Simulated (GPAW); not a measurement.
**TePtSe (model structure): what the settings do to the optical spectrum**

Aim: to see which settings the spectrum of TePtSe (model structure) depends on, and what each costs. The cell was made here by substitution or stacking, whether or not such a phase is known. The cell given below was relaxed beforehand with the unnamed code.

Program: GPAW 26.7.0. Level of theory: DFT, LDA, plane-wave PAW (GPAW data sets), scalar-relativistic, RPA, optical limit. Results are calculated unless marked as measured.

### Step 1. The structure

The cell holds 3 atoms: 1 Pt, 1 Te and 1 Se. Its edges and angles: a = 3.811 Å, b = 3.811 Å, c = 18.601 Å, α = 90.0°, β = 90.0°, γ = 120.0°. The Te of the upper face replaced by Se in a single layer of Te2Pt. Vacuum lies along c.

Coordinates:

```xyz
3
Lattice="3.8113 0.0000 0.0000 -1.9057 3.3007 0.0000 0.0000 0.0000 18.6005" Properties=species:S:1:pos:R:3
Pt    0.0000    2.2005    9.3641
Te    1.9057    1.1002    7.9690
Se   -1.9057    3.3007   10.6315
```

### Step 2. Bands for the response

At the fixed density, many empty bands are solved on the mesh of the response, since the spectrum sums over them.

This step: DFT, LDA, plane-wave PAW (GPAW data sets), scalar-relativistic, bands at fixed density (GPAW 26.7.0).

The input, nscf.py:

```python
from ase.dft.bandgap import bandgap
from gpaw import GPAW, FermiDirac

calc = GPAW('gs.gpw').fixed_density(kpts={'size': (18, 18, 1), 'gamma': True}, nbands=39, convergence={'bands': 33},
                                    occupations=FermiDirac(0.001), txt='nscf.txt')
print('gap (eV)', bandgap(calc, output=None)[0])
print('direct gap (eV)', bandgap(calc, direct=True, output=None)[0])
calc.write('full.gpw', mode='all')
```

Started as:

```bash
OMP_NUM_THREADS=1 python nscf.py
```

Numbers of over 12 decimals in the logs are rounded to 6 here.

Output:

```text
Diagonalizing LCAO Hamiltonian
Converting LCAO to pw mode
convergence criteria:
- Maximum integral of absolute [eigenst]ate change: 4e-08 eV^2 / valence electron
maximum number of iterations: 150

SCF iterations
|iter     |      energy | eigst |  dens |
|iter:   1||             | +2.98 |       |
|iter:   2||             | +1.40 |       |
|iter:   3||             | +0.33 |       |
[...]
|iter:  13||             | -6.74 |       |
|iter:  14||             | -7.29 |       |
|iter:  15||             | -7.72c|       |
SCF steps: 15
  __  _  _
 | _ |_)|_||  |
 |__||  | ||/\| - 26.7.0

Versions:
  Python: 3.12.14
  ASE:    3.29.0
  Numpy:  2.5.5
  Scipy:  1.18.1
  Libxc:  7.0.0

Input parameters:
  mode=PW(ecut=450.000000),
  convergence={'bands': 33},
  gpts=array([20, 20, 96]),
  kpts=MonkhorstPack(size=(18, 18, 1), gamma=True),
  maxiter=150,
  nbands=39,
  occupations=Occupations(name='fermi-dirac', width=0.001, fixmagmom=False),
  parallel={},
  xc=XC(name='LDA')

--- standard output ---
gap (eV) 0.971850
direct gap (eV) 1.218613
```

Elapsed: 2.1 min, on 1 thread of Arm Neoverse V2, shared host; peak memory 0.36 GiB.

Read-outs, printed or worked out from the files:

| Property | Result |
| --- | --- |
| gap on the k-mesh | 0.9718 eV |
| direct gap on the mesh | 1.219 eV |

### Step 3. Dielectric function, RPA

Transitions between filled and empty bands, summed over the zone, give the optical response, so mesh, band count and broadening shape it.

The induced potential is part of this response.

This step: DFT, LDA, plane-wave PAW (GPAW data sets), scalar-relativistic, RPA, optical limit (GPAW 26.7.0).

The input, df.py:

```python
from gpaw.response.df import DielectricFunction

df = DielectricFunction('full.gpw', frequencies={'type': 'nonlinear', 'domega0': 0.03, 'omega2': 8},
                        ecut=80,
                        eta=0.1,
                        nbands=33,
                        truncation='2D',
                        txt='df.txt')
for direction in ['x', 'z']:
    df.get_polarizability(xc='RPA', direction=direction, filename=f'df_{direction}.csv')
```

Started as:

```bash
OMP_NUM_THREADS=1 python df.py
```

Output:

```text
Using integrator: PointIntegrator
NonLinearFrequencyDescriptor(from 0.000 to 66.562 eV, 500 points)
Nonperiodic BCs:  [False False  True]
Using integrator: PointIntegrator
NonLinearFrequencyDescriptor(from 0.000 to 66.562 eV, 500 points)
Nonperiodic BCs:  [False False  True]

Calculating chi0 body with:
    Ground state adapter containing:
    Number of spins: 1
    Number of kpoints: 324
    Number of irreducible kpoints: 37
    Number of completely occupied states: 14
    Number of partially occupied states: 14

    Linear response parametrization:
    q_c: [0.0, 0.0, 0.0]
[...]
Calculating chi0 optical extensions with:
    Ground state adapter containing:
    Number of spins: 1
    Number of kpoints: 324
    Number of irreducible kpoints: 37
    Number of completely occupied states: 14
    Number of partially occupied states: 14

    Linear response parametrization:
    Number of frequency points: 500
    Planewave cutoff: 80.0
    Number of bands: 33
    Number of planewaves: 381
    Broadening (eta): 0.1
Integrating chi0 head and wings.

Symmetries of q_c:
    Direct symmetries (Uq -> q): 6
    Indirect symmetries (TUq -> q): 6
In total 12 allowed symmetries.

37 groups of equivalent kpoints. 88.580247% reduction.

Integral kind: spectral function wings
```

Wall time 82 s (1 thread); peak memory 3.6 GiB.

This step gave:

```
static polarisability along x : 8.723 Å
```

The absorbance of the free sheet, E ∥ x has structure finer than the step of the table below, so its rows give means over 0.5 eV, whole bins alone (the curve runs from 0 to 9.55 eV). Peaks (eV: height): 1.56: 13.1, 1.84: 11.8, 2.86: 10.8, 5.77: 15.5, 6.66: 15.2.

Sum at mesh points, not converged in k; values under the direct gap are tails of Lorentzian lines. Table of absorbance of the free sheet, E ∥ x by photon energy; means over each step:

| photon energy (eV) | absorbance of the free sheet, E ∥ x (%) |
| --- | --- |
| 0.5 | 0.114 |
| 1.0 | 1.68 |
| 1.5 | 10.3 |
| 2.0 | 9.87 |
| 2.5 | 8.72 |
| 3.0 | 9.65 |
| 3.5 | 8.63 |
| 4.0 | 7.71 |
| 4.5 | 6.20 |
| 5.0 | 8.78 |
| 5.5 | 12.7 |
| 6.0 | 14.2 |
| 6.5 | 13.5 |
| 7.0 | 10.4 |
| 7.5 | 7.34 |
| 8.0 | 5.73 |
| 8.5 | 4.97 |
| 9.0 | 6.20 |

### Step 4. Local-field cutoff, 15 eV

Local fields come from the short-wavelength part of the response; the cutoff sets how many plane waves describe it.

The input, df.py:

```python
from gpaw.response.df import DielectricFunction

df = DielectricFunction('full.gpw', frequencies={'type': 'nonlinear', 'domega0': 0.03, 'omega2': 8},
                        ecut=15,
                        eta=0.1,
                        nbands=33,
                        truncation='2D',
                        txt='df.txt')
for direction in ['z']:
    df.get_polarizability(xc='RPA', direction=direction, filename=f'df_{direction}.csv')
```

Started as:

```bash
OMP_NUM_THREADS=1 python df.py
```

Output:

```text
Using integrator: PointIntegrator
NonLinearFrequencyDescriptor(from 0.000 to 66.562 eV, 500 points)
Nonperiodic BCs:  [False False  True]
Using integrator: PointIntegrator
NonLinearFrequencyDescriptor(from 0.000 to 66.562 eV, 500 points)
Nonperiodic BCs:  [False False  True]

Calculating chi0 body with:
    Ground state adapter containing:
    Number of spins: 1
    Number of kpoints: 324
    Number of irreducible kpoints: 37
    Number of completely occupied states: 14
    Number of partially occupied states: 14

    Linear response parametrization:
    q_c: [0.0, 0.0, 0.0]
[...]
Calculating chi0 optical extensions with:
    Ground state adapter containing:
    Number of spins: 1
    Number of kpoints: 324
    Number of irreducible kpoints: 37
    Number of completely occupied states: 14
    Number of partially occupied states: 14

    Linear response parametrization:
    Number of frequency points: 500
    Planewave cutoff: 15.0
    Number of bands: 33
    Number of planewaves: 29
    Broadening (eta): 0.1
Integrating chi0 head and wings.

Symmetries of q_c:
    Direct symmetries (Uq -> q): 6
    Indirect symmetries (TUq -> q): 6
In total 12 allowed symmetries.

37 groups of equivalent kpoints. 88.580247% reduction.

Integral kind: spectral function wings
```

It took 15 s on 1 thread; peak memory 0.34 GiB.

The local-field cutoff is low, so local fields may not be converged.

The Im polarisability per area has structure finer than the step of the table below, so its rows give means over 0.25 eV, whole bins alone (the curve runs from 0 to 9.55 eV). Peaks (eV: height): base run 2.281: 0.0554, 3.893: 0.0648, 7.323: 0.140, 7.788: 0.138; local-field cutoff, 15 eV 2.281: 0.0596, 3.850: 0.0638, 7.323: 0.140, 7.788: 0.148.

The runs together. Im polarisability per area against photon energy; means over each step:

| photon energy (eV) | base run (Å) | local-field cutoff, 15 eV (Å) |
| --- | --- | --- |
| 0.25 | 3.2e-4 | 3.4e-4 |
| 0.50 | 6.8e-4 | 7.3e-4 |
| 0.75 | 0.00117 | 0.00125 |
| 1.00 | 0.00205 | 0.00228 |
| 1.25 | 0.00472 | 0.00561 |
| 1.50 | 0.0107 | 0.0122 |
| 1.75 | 0.0189 | 0.0211 |
| 2.00 | 0.0304 | 0.0334 |
| 2.25 | 0.0514 | 0.0556 |
| 2.50 | 0.0488 | 0.0492 |
| 2.75 | 0.0406 | 0.0397 |
| 3.00 | 0.0271 | 0.0264 |
| 3.25 | 0.0296 | 0.0305 |
| 3.50 | 0.0340 | 0.0371 |
| 3.75 | 0.0517 | 0.0549 |
| 4.00 | 0.0578 | 0.0561 |
| 4.25 | 0.0453 | 0.0449 |
| 4.50 | 0.0383 | 0.0379 |
| 4.75 | 0.0490 | 0.0504 |
| 5.00 | 0.0695 | 0.0685 |
| 5.25 | 0.0811 | 0.0792 |
| 5.50 | 0.0867 | 0.0840 |
| 5.75 | 0.108 | 0.106 |
| 6.00 | 0.104 | 0.101 |
| 6.25 | 0.113 | 0.111 |
| 6.50 | 0.125 | 0.121 |
| 6.75 | 0.133 | 0.127 |
| 7.00 | 0.130 | 0.128 |
| 7.25 | 0.132 | 0.132 |
| 7.50 | 0.119 | 0.122 |
| 7.75 | 0.129 | 0.138 |
| 8.00 | 0.129 | 0.137 |
| 8.25 | 0.121 | 0.125 |
| 8.50 | 0.117 | 0.111 |
| 8.75 | 0.106 | 0.0962 |
| 9.00 | 0.111 | 0.0975 |
| 9.25 | 0.123 | 0.110 |

### Step 5. Tetrahedron sum

Another way to do the sum over the zone.

The input, df.py:

```python
from gpaw.response.df import DielectricFunction

df = DielectricFunction('full.gpw', frequencies={'type': 'nonlinear', 'domega0': 0.03, 'omega2': 8},
                        ecut=80,
                        eta=0.1,
                        nbands=33,
                        truncation='2D',
                        integrationmode='tetrahedron integration',
                        txt='df.txt')
for direction in ['x']:
    df.get_polarizability(xc='RPA', direction=direction, filename=f'df_{direction}.csv')
```

Started as:

```bash
OMP_NUM_THREADS=1 python df.py
```

Output:

```text
Using integrator: TetrahedronIntegrator
NonLinearFrequencyDescriptor(from 0.000 to 66.562 eV, 500 points)
Nonperiodic BCs:  [False False  True]
Using integrator: TetrahedronIntegrator
NonLinearFrequencyDescriptor(from 0.000 to 66.562 eV, 500 points)
Nonperiodic BCs:  [False False  True]

Calculating chi0 body with:
    Ground state adapter containing:
    Number of spins: 1
    Number of kpoints: 324
    Number of irreducible kpoints: 37
    Number of completely occupied states: 14
    Number of partially occupied states: 14

    Linear response parametrization:
[...]
37 groups of equivalent kpoints. 88.580247% reduction.

Calculating chi0 optical extensions with:
    Ground state adapter containing:
    Number of spins: 1
    Number of kpoints: 324
    Number of irreducible kpoints: 37
    Number of completely occupied states: 14
    Number of partially occupied states: 14

    Linear response parametrization:
    Number of frequency points: 500
    Planewave cutoff: 80.0
    Number of bands: 33
    Number of planewaves: 381
    Broadening (eta): 0.1
Integrating chi0 head and wings.

Symmetries of q_c:
    Direct symmetries (Uq -> q): 6
    Indirect symmetries (TUq -> q): 6
In total 12 allowed symmetries.

37 groups of equivalent kpoints. 88.580247% reduction.
```

It took 79 s on 1 thread; peak memory 3.6 GiB.

Read-outs, printed or worked out from the files:

```
static polarisability along x : 8.297 Å
```

The tetrahedron sum gives smoother curves; where it departs from the point sum, at least one of the two isn't converged on this mesh.

The absorbance of the free sheet has structure finer than the step of the table below, so its rows give means over 0.2 eV, whole bins alone (the curve runs from 0 to 9.55 eV). Peaks (eV: height): base run 1.56: 13.1, 1.84: 11.8, 2.86: 10.8, 5.77: 15.5, 6.66: 15.2; tetrahedron sum 1.56: 11.0, 2.70: 10.5, 5.82: 14.7.

The runs together. Absorbance of the free sheet against photon energy; means over each step:

| photon energy (eV) | base run (%) | tetrahedron sum (%) |
| --- | --- | --- |
| 0.2 | 0.0137 | 0.0120 |
| 0.4 | 0.0574 | 0.0500 |
| 0.6 | 0.156 | 0.134 |
| 0.8 | 0.386 | 0.322 |
| 1.0 | 1.13 | 0.867 |
| 1.2 | 4.38 | 3.45 |
| 1.4 | 10.2 | 8.96 |
| 1.6 | 11.5 | 10.8 |
| 1.8 | 11.0 | 10.2 |
| 2.0 | 9.59 | 9.94 |
| 2.2 | 8.46 | 9.27 |
| 2.4 | 7.40 | 8.37 |
| 2.6 | 9.85 | 9.71 |
| 2.8 | 10.7 | 10.4 |
| 3.0 | 9.51 | 9.94 |
| 3.2 | 8.83 | 9.51 |
| 3.4 | 8.34 | 9.35 |
| 3.6 | 8.67 | 9.60 |
| 3.8 | 8.94 | 8.93 |
| 4.0 | 7.62 | 7.04 |
| 4.2 | 6.66 | 5.94 |
| 4.4 | 6.45 | 5.79 |
| 4.6 | 5.82 | 6.06 |
| 4.8 | 6.72 | 7.00 |
| 5.0 | 9.17 | 9.57 |
| 5.2 | 10.4 | 10.1 |
| 5.4 | 11.4 | 12.1 |
| 5.6 | 13.8 | 13.8 |
| 5.8 | 15.0 | 14.7 |
| 6.0 | 14.1 | 14.4 |
| 6.2 | 13.5 | 13.3 |
| 6.4 | 12.6 | 12.8 |
| 6.6 | 14.3 | 13.1 |
| 6.8 | 13.2 | 11.8 |
| 7.0 | 9.79 | 9.41 |
| 7.2 | 8.78 | 8.78 |
| 7.4 | 7.96 | 8.04 |
| 7.6 | 6.62 | 7.24 |
| 7.8 | 6.51 | 6.68 |
| 8.0 | 5.51 | 6.15 |
| 8.2 | 5.24 | 5.60 |
| 8.4 | 5.02 | 5.27 |
| 8.6 | 4.83 | 5.12 |
| 8.8 | 5.40 | 5.52 |
| 9.0 | 6.38 | 6.35 |
| 9.2 | 6.71 | 6.65 |
| 9.4 | 6.99 | 6.67 |

The static polarisability goes from 8.72 to 8.30 Å, at about the same cost with the bands' step included (this step alone took 79 s, against 82 s). The two runs hold different numbers of directions, so their times don't compare closely.

### Step 6. Scissors of 1 eV

The gap is opened by hand; the transitions move up and the static response falls.

df.py: that of step 5 with these lines changed.

```diff
@@ -7,3 +7,3 @@
                         truncation='2D',
-                        integrationmode='tetrahedron integration',
+                        eshift=1,
                         txt='df.txt')
```

Started as:

```bash
OMP_NUM_THREADS=1 python df.py
```

Output:

```text
Using integrator: PointIntegrator
NonLinearFrequencyDescriptor(from 0.000 to 66.562 eV, 500 points)
Nonperiodic BCs:  [False False  True]
Using integrator: PointIntegrator
NonLinearFrequencyDescriptor(from 0.000 to 66.562 eV, 500 points)
Nonperiodic BCs:  [False False  True]

Calculating chi0 body with:
    Ground state adapter containing:
    Number of spins: 1
    Number of kpoints: 324
    Number of irreducible kpoints: 37
    Number of completely occupied states: 14
    Number of partially occupied states: 14

    Linear response parametrization:
    q_c: [0.0, 0.0, 0.0]
[...]
Calculating chi0 optical extensions with:
    Ground state adapter containing:
    Number of spins: 1
    Number of kpoints: 324
    Number of irreducible kpoints: 37
    Number of completely occupied states: 14
    Number of partially occupied states: 14

    Linear response parametrization:
    Number of frequency points: 500
    Planewave cutoff: 80.0
    Number of bands: 33
    Number of planewaves: 381
    Broadening (eta): 0.1
Integrating chi0 head and wings.

Symmetries of q_c:
    Direct symmetries (Uq -> q): 6
    Indirect symmetries (TUq -> q): 6
In total 12 allowed symmetries.

37 groups of equivalent kpoints. 88.580247% reduction.

Integral kind: spectral function wings
```

Elapsed: 57 s, on 1 thread; peak memory 3.6 GiB.

Read-outs, printed or worked out from the files:

```
static polarisability along x : 6.155 Å
strongest absorbance peak     : 2.539 eV
peak absorbance               : 20.00 %
```

The absorbance of the free sheet has structure finer than the step of the table below, so its rows give means over 0.2 eV, whole bins alone (the curve runs from 0 to 9.55 eV). Peaks (eV: height): base run 1.56: 13.1, 1.84: 11.8, 2.86: 10.8, 5.77: 15.5, 6.66: 15.2; scissors of 1 eV 2.55: 20.0, 2.82: 17.3, 3.85: 14.4, 6.76: 17.8, 7.67: 17.2.

The runs together. Absorbance of the free sheet against photon energy; means over each step:

| photon energy (eV) | base run (%) | scissors of 1 eV (%) |
| --- | --- | --- |
| 0.2 | 0.0137 | 0.00333 |
| 0.4 | 0.0574 | 0.0129 |
| 0.6 | 0.156 | 0.0304 |
| 0.8 | 0.386 | 0.0584 |
| 1.0 | 1.13 | 0.102 |
| 1.2 | 4.38 | 0.171 |
| 1.4 | 10.2 | 0.286 |
| 1.6 | 11.5 | 0.493 |
| 1.8 | 11.0 | 0.941 |
| 2.0 | 9.59 | 2.29 |
| 2.2 | 8.46 | 7.75 |
| 2.4 | 7.40 | 16.3 |
| 2.6 | 9.85 | 17.6 |
| 2.8 | 10.7 | 16.3 |
| 3.0 | 9.51 | 13.9 |
| 3.2 | 8.83 | 12.1 |
| 3.4 | 8.34 | 10.4 |
| 3.6 | 8.67 | 13.4 |
| 3.8 | 8.94 | 14.3 |
| 4.0 | 7.62 | 12.6 |
| 4.2 | 6.66 | 11.6 |
| 4.4 | 6.45 | 10.8 |
| 4.6 | 5.82 | 11.1 |
| 4.8 | 6.72 | 11.3 |
| 5.0 | 9.17 | 9.56 |
| 5.2 | 10.4 | 8.31 |
| 5.4 | 11.4 | 7.95 |
| 5.6 | 13.8 | 7.15 |
| 5.8 | 15.0 | 8.12 |
| 6.0 | 14.1 | 10.9 |
| 6.2 | 13.5 | 12.3 |
| 6.4 | 12.6 | 13.4 |
| 6.6 | 14.3 | 15.9 |
| 6.8 | 13.2 | 17.3 |
| 7.0 | 9.79 | 16.2 |
| 7.2 | 8.78 | 15.5 |
| 7.4 | 7.96 | 14.4 |
| 7.6 | 6.62 | 16.2 |
| 7.8 | 6.51 | 15.0 |
| 8.0 | 5.51 | 11.1 |
| 8.2 | 5.24 | 9.98 |
| 8.4 | 5.02 | 9.01 |
| 8.6 | 4.83 | 7.52 |
| 8.8 | 5.40 | 7.37 |
| 9.0 | 6.38 | 6.23 |
| 9.2 | 6.71 | 5.92 |
| 9.4 | 6.99 | 5.64 |

The static polarisability goes from 8.72 to 6.16 Å, at about the same cost with the bands' step included (this step alone took 57 s, against 82 s). The two runs hold different numbers of directions, so their times don't compare closely.

(Continued in part 2 of 2.)

[Machine, clock and banner lines and Python warnings are left out of the logs.]

[Logs are printed without paths, hosts, clocks, repeated set-up lines and the standing remarks that a program may print on its own settings, such as how far it seeks lower states.]

[Hosts, paths, dates, database ids (printed as entryN), source tags and the programs' standing remarks are cut or masked in the printed files.]
